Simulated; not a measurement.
# LiF (Fm-3m): Ga_Li, q = +2, part 2 of 2

Wanted: the geometry of Ga_Li at charge +2 in LiF (Fm-3m), and the states that it brings. We take a cell of 54 host atoms with 1 Li taken out and 1 Ga put in.

Plane-wave PAW DFT, PBEsol; relaxation and single points of a defect supercell at fixed charge in a uniform background.

So far: Set-up; Relaxing the atoms, PBEsol.

## Step 3: Single point on the relaxed structure

Level of this step: plane-wave PAW DFT, PBEsol; single point of a charged defect supercell on the structure relaxed with PBEsol; PAW set soft_1.

The relaxed structure is kept and the sampling changed to a 2×2×2 shifted mesh. This run also reports how far each state near the gap is spread.

The sampling is now a 2×2×2 shifted mesh.

File qp2.point/input.yaml:

```yaml
crystal:
  checkpoint: "../qp2.relax.run"
  host: checkpoint
total_charge: 2
basis:
  ecutwfc: 420
  xc_grid: 2
hamiltonian:
  xc: pbesol
  pseudopotentials: { kind: paw, paw: { folder: soft_1 }, xc_functional: pbe }
kpoints:
  mp_grid: { grid: [2, 2, 2], shift: [0.5, 0.5, 0.5] }
scf:
  occupations: { method: fermi_dirac, width: 0.01 }
  max_iter: 60
output:
  forces: true
  eigenvalues: true
  charged_corrections:
    epsilon: 2.09
    static_epsilon: 9.46
    defect_position: [0.666667, 0.666667, 0.333333]
  eigenstates: { localisation: true }
  populations: true
  band_densities: [{ bands: [v1, v1] }, { bands: [c1, c1] }]
  write_density: true
  write_potential: true
  volumetric_format: npy
checkpoint:
  read: "../qp2.relax.run"
  write: "../qp2.point.run"
  compress: false
  write_wavefunctions: false
  write_every: 100000
```

Launch:

```sh
$ dft run input.yaml --threads 4 --pin off --max-ram 7536MiB --backend cpu --events-out ev --progress --plain --runs-dir out
```

Numbers of over 12 decimals in the logs are rounded to 6 here.

Log:

```text
[...]
crystal.checkpoint: the structure is that of <dir>, a `relax` run, at its step 5: its result, under pbesol at a charge of 2 e; 54 atoms read, 0 with a starting moment; crystal.structure_sha256 for this input is
[...]
Crystal: 54 atoms, lattice volume = 434.138 Å³
Basis set: ecut = 420 eV, 8441 PW (Γ), exchange–correlation on 120×120×120 points (8 copies of the dense FFT grid, shifted against one another)
Bands: 193, of which v1, the nominal top of the filled ones, is band 139 counted from 1 (138 counted from 0)
Symmetry: 1 space group operations
[...]
k-points: 4 of 8 (time reversal used)
[...]
iter 1 solved again at ethr=8.79e-7 eV; its pass at ethr=3.10e-3 eV (dr2=2.44e-3 eV) is discarded
[...]
SCF iter   6: F=-30725.437044 eV  HF=-30725.437044 eV  |F-HF|=2.84e-9  |Δ(HF+E_count)|=   7.35e-8  Δρ=2.98e-6  dr2=2.46e-8  ethr=3.60e-11  ⟨swp⟩=7.2  Hψ=3371  notcnv=0
SCF 1 converged in 6 iterations: F = -30725.437044 eV  dr2 = 2.46e-8
[...]
SCF converged after 6 iterations
Free energy (F): -30725.437044 eV
[...]
Internal energy: -30725.437044 eV  (E = F + TS)
E sigma→0 (E₀):  -30725.437044 eV
Fermi energy:    4.894616 eV
[...]
--- Forces (eV/Å), atoms counted from 1 ---
  atom   1  Li    -0.00075746     0.00304052     0.00065544
  atom   2  F      0.00117528    -0.00067823     0.00124990
  [... 25 atoms left out ...]
  atom  28  F      0.00601183     0.00563226    -0.02037309
  [... 3 atoms left out ...]
  atom  32  F      0.00732314    -0.01736687     0.00612084
  [... 1 atom left out ...]
  atom  34  F      0.02084268    -0.00817297    -0.00629992
  atom  35  Li    -0.00300606     0.00256590     0.00215721
  [... 8 atoms left out ...]
  atom  44  F     -0.02004463     0.00537214     0.00766350
  [... 1 atom left out ...]
  atom  46  F     -0.00537454     0.01851706    -0.00461599
  atom  47  Li    -0.00123506    -0.00181987     0.00154460
  [... 2 atoms left out ...]
  atom  50  F     -0.00515304    -0.00856958     0.02024338
  atom  51  Ga     0.00074513     0.00003191    -0.00213686
  [... 1 atom left out ...]
  atom  53  Li    -0.00231883    -0.00298414    -0.00026411
  [... 1 atom left out ...]
  max |Σ_I F_I| component: 5.09e-6 eV/Å
--- Charged-cell corrections in eV (Makov–Payne, q = +2.000 e, ε = 2.090 of the electrons, 9.460 with the ions) ---
[...]
E_corr1          = +5.256127  (monopole, q²α_M/2εL)
  F Makov-Payne    = n/a  (the rows are of the electrons' constant alone; dft place-levels tells what screens the charge)
[...]
--- Band table (eV) ---
[...]
[... further k-points left out ...]
--- Löwdin populations: 54 sites ---
  site symbol       q [e]
     0     Li      2.2094
     1      F      7.7136
  [... 25 atoms left out ...]
    27      F      7.5426
  [... 3 atoms left out ...]
    31      F      7.5427
  [... 1 atom left out ...]
    33      F      7.5425
    34     Li      2.2037
  [... 8 atoms left out ...]
    43      F      7.5426
  [... 1 atom left out ...]
    45      F      7.5427
    46     Li      2.2037
  [... 2 atoms left out ...]
    49      F      7.5426
    50     Ga     11.8764
  [... 1 atom left out ...]
    52     Li      2.2038
  [... 1 atom left out ...]
  spilling = 0.005359 (of n_electrons = 278.000000)
--- Band densities, each state counted as filled ---
  window                                       electrons  max residual (eV)  cut levels
  bands: [v1, v1]                               2.000000             3.1e-9           1
  bands: [c1, c1]                               2.000000             1.8e-4           0
```

The job ended after 29 s (4 threads of Arm Neoverse V1, shared host; peak memory 1.8 GiB).

Under PBEsol at a 2×2×2 shifted mesh the largest force component on this structure is 0.02 eV/Å.

From eigenstates.tsv, first k-point; energies on the run's zero. The participation number counts the atoms that a state is spread over, of 54; bands count from 0.

| spin | band | energy (eV) | occupation | participation | largest share on | share |
| --- | --- | --- | --- | --- | --- | --- |
| both | 133 | 1.286 | 2.00 | 14.1 | F20 | 0.13 |
| both | 134 | 1.315 | 2.00 | 18.1 | F30 | 0.08 |
| both | 135 | 1.369 | 2.00 | 15.9 | F18 | 0.10 |
| both | 136 | 1.369 | 2.00 | 15.9 | F4 | 0.11 |
| both | 137 | 1.422 | 2.00 | 19.2 | F52 | 0.08 |
| both | 138 | 1.422 | 2.00 | 19.1 | F26 | 0.08 |
| both | 139 | 8.355 | 0.00 | 7.4 | Ga51 | 0.31 |
| both | 140 | 11.139 | 0.00 | 47.1 | Ga51 | 0.06 |
| both | 141 | 11.656 | 0.00 | 44.7 | Ga51 | 0.06 |
| both | 142 | 11.702 | 0.00 | 29.0 | Ga51 | 0.09 |
| both | 143 | 11.702 | 0.00 | 29.0 | Ga51 | 0.09 |

Under PBEsol at the first k-point of a 2×2×2 shifted mesh, the highest filled state is spread over 19 of 54 atoms, and the lowest empty one, 6.93 eV above it, is spread over 7 of 54 atoms.

Löwdin populations of the atoms near the centre, and their excess over far atoms of the same element, which can also hold differences between inequivalent host sites (the log counts sites from 0):

| atom | distance from the centre (Å) | electrons | excess |
| --- | --- | --- | --- |
| Ga51 | 0.01 | 11.876 | - |
| F46 | 1.89 | 7.543 | -0.171 |
| F34 | 1.89 | 7.543 | -0.172 |
| F28 | 1.89 | 7.543 | -0.172 |
| F50 | 1.90 | 7.543 | -0.172 |
| F44 | 1.90 | 7.543 | -0.172 |
| F32 | 1.90 | 7.543 | -0.172 |
| Li53 | 2.96 | 2.204 | -0.009 |

Smooth density of the highest filled band in the ac plane at fractional y = 0.667, through the centre, with atoms of Li and Ga within 0.45 Å of it.

Ten steps, logarithmic in the rise over the least value, from '_' (-0.02 × 1e-3 Å⁻³) to '@' (1.83 × 1e-3 Å⁻³), each cell a mean:
```
--..::++####**==++******##**++::==++++**######++
__--==**%%@@%%**++++**##%%%%##++--++++**%%@@%%**
==++++++##@@@@##++******%%@@%%**==++++++%%@@@@##
++####++**%%%%##**%%%%##**%%%%**++####++**%%@@##
**%%@@%%++++**++++%%@@%%******++++##@@%%##**##**
**%%@@@@##====::++%%@@@@%%++++====##@@@@%%##**++
==##%%%%##++--..==**%%%%##**++++--++##%%%%##**++
==++****++==..--==++******++==--====++++**++++==
==++++**####**++--::======--::__==++****####++..
++****##@@@@%%##==::::------::..::==**##@@@@%%++
++####**%%@@@@%%++--::::--==--::::--==**%%@@@@##
++%%%%##**%%%%##++----..--------::------##%%@@##
++%%@@%%**++##**==----==..::::::::--------**####
++##@@@@##++++++--::--==--........::------==****
==++######++++++::..::----::::==--::::------==++
==::==++====--==::::..::::..::++**--..::::::::==
--++==++****++--++==--::::::..==++==..::--::....
==++++**%%%%##++++++==--------..::::..::----::::
++**++**%%@@%%**++##**==------::..::..::--==----
**####++**%%%%##**%%%%##==----::::----__--------
**%%@@%%##**##**++%%@@@@##==--::::--====..::--==
**%%@@@@%%******++##@@@@%%**==--..::------::::--
++**%%%%%%**++++==++##%%%%##++==::..::------::::
====++****++++++----++++**++++++::..--==++++==::
```
Columns run along a (8.5 Å), rows up along c (8.5 Å). Atoms in or near the plane, at fractional coordinates: Li at (0.02, 0.98), Li at (0.02, 0.33), Li at (0.00, 0.67), Li at (0.33, 0.00), Li at (0.32, 0.33), Li at (0.32, 0.68), Li at (0.67, 0.98), Ga at (0.67, 0.33), Li at (0.67, 0.68).

Smooth density of the lowest empty band in the ac plane at fractional y = 0.667, through the centre, with atoms of Li and Ga within 0.45 Å of it.

Ten even steps from '0' (-7.06 × 1e-1 Å⁻³) to '9' (1.92 × 1e-1 Å⁻³), each cell a mean:
```
777777777777777777777777
777777777777777777777777
777777777777777777777777
777777777777777777777777
777777777777777777777777
777777777777777777777777
777777777777777777777777
777777777777777777777777
777777777777777777777777
777777777777777777777777
777777777777777777777777
777777777777888887777777
777777777778888888777777
777777777778899998877777
777777777778899789887777
777777777777899208988777
777777777777889737988777
777777777777788999988777
777777777777778899988777
777777777777777888888777
777777777777777778887777
777777777777777777777777
777777777777777777777777
777777777777777777777777
```
Columns run along a (8.5 Å), rows up along c (8.5 Å). Atoms in or near the plane, at fractional coordinates: Li at (0.02, 0.98), Li at (0.02, 0.33), Li at (0.00, 0.67), Li at (0.33, 0.00), Li at (0.32, 0.33), Li at (0.32, 0.68), Li at (0.67, 0.98), Ga at (0.67, 0.33), Li at (0.67, 0.68).

Electrostatic potential energy in the ac plane at fractional y = 0.667, through the centre, with atoms of Li and Ga within 0.45 Å of it. With pseudopotentials it is smooth inside the atoms' cores, unlike the true potential.

Values in eV, 13 rows by 16 columns, each cell a mean:
```
-23 -13   5   8   1 -16 -13   4   8   3 -17 -21   0   8   7  -5
  3   2   6   8   8   6   4   7   8   7   5   1   4   8   8   7
  7   8   7   5   2   5   8   8   7   4   3   6   8   8   6   5
-11   5   8   2 -18 -18   1   8   7  -6 -22 -10   6   7   1 -16
-25  -6   7   7  -7 -22  -9   6   8   3 -16 -20   0   8   5 -13
 -1   1   7   8   7   3   2   6   7   7   5   2   5   8   8   6
  7   8   8   7   7   8   7   6   4   0   2   5   7   8   7   7
 -5   5   7   3  -8  -3   6   6  -1  -2   2  -1   3   7   4  -7
-27  -9   6   4 -18 -26  -6   6   2   0   8   7  -2   5   4 -14
 -8  -6   5   7   2  -9  -4   5   6   1   0   4  -4   2   7   4
  7   7   7   8   8   7   7   8   8   7   4   0   0   5   7   8
  5   8   8   6   1   2   7   8   7   4   3   6   7   7   5   3
-18   0   8   5 -14 -24  -5   7   7  -6 -21  -8   6   8   3 -15
```
Columns run along a (8.5 Å; values clipped at the 3rd and 97th percentile), rows up along c (8.5 Å). Atoms in or near the plane, at fractional coordinates: Li at (0.02, 0.98), Li at (0.02, 0.33), Li at (0.00, 0.67), Li at (0.33, 0.00), Li at (0.32, 0.33), Li at (0.32, 0.68), Li at (0.67, 0.98), Ga at (0.67, 0.33), Li at (0.67, 0.68).

From the caveats of place-levels on the PBEsol run of this state at a 2×2×2 shifted mesh, each cut to its opening words:

- charge +2: it parts from the run at its places by a charge that spreads by about 1.4 Å along one vector (1.2 Å or more is wide), by its potential at epsilon 2.09, taken [...]
- charge +2: its alignment with the host at atomic sites is doubtful: the cell is too small to show whether the defect's potential has decayed: take a larger one

## Step 4: Outcome

| Quantity | Value |
| --- | --- |
| charge | +2 |
| total moment | none, the run has no spin polarisation |
| energy gained in the first finished relaxation of this state as set up | 2.46 eV, from the randomly displaced start |
| largest displacement from the ideal sites | 0.13 Å |
| neighbours of Ga51 | F 1.90, F 1.90, F 1.90, F 1.90, F 1.90, F 1.90 Å |
| move of Ga51 off its site | 0.00 Å |
| highest filled state at the first k-point | spread over 19 of 54 atoms |
| lowest empty state at the first k-point | 6.93 eV above it, spread over 7 of 54 atoms |

What this shows: At charge +2 the cell relaxes by 2.46 eV from its start (a figure that depends in part on that start) in its first finished relaxation; after the last one (PBEsol) atoms stand up to 0.13 Å from the ideal sites; at the first k-point the highest filled state is spread over 19 of 54 atoms and the lowest empty one lies 6.93 eV above it. place-levels (PBEsol) holds charge +2 at 0 μB, and puts (+2/+1) at 5.00 eV (no change of the lowest state) above the valence top, with a gap of 9.06 eV. The energy fell by 2.458 eV from the randomly displaced start; against the sites as typed, Li15 ends farthest off, by 0.13 Å, once the mean shift is taken out. Against a neutral run at the same places, place-levels reads the difference in charge as wide (1.40 Å where it is widest against the cell, wide from 1.20 Å); the carrier so read can be that of either run. What this leaves open: the images are only 8.5 Å apart; PBEsol makes the gap too small and tends to spread out bound carriers.

[Logs are printed without paths, hosts, clocks, repeated set-up lines and the standing remarks that a program may print on its own settings, such as how far it seeks lower states.]

[Hosts, paths, dates, database ids (printed as entryN), source tags and the programs' standing remarks are cut or masked in the printed files.]

[A defect's name tells the site on which it was built; relaxed atoms can leave that site.]

[For some hosts the program warned that the k-mesh of the response run may be too coarse for force constants and the static dielectric constant; such warnings are not shown here.]
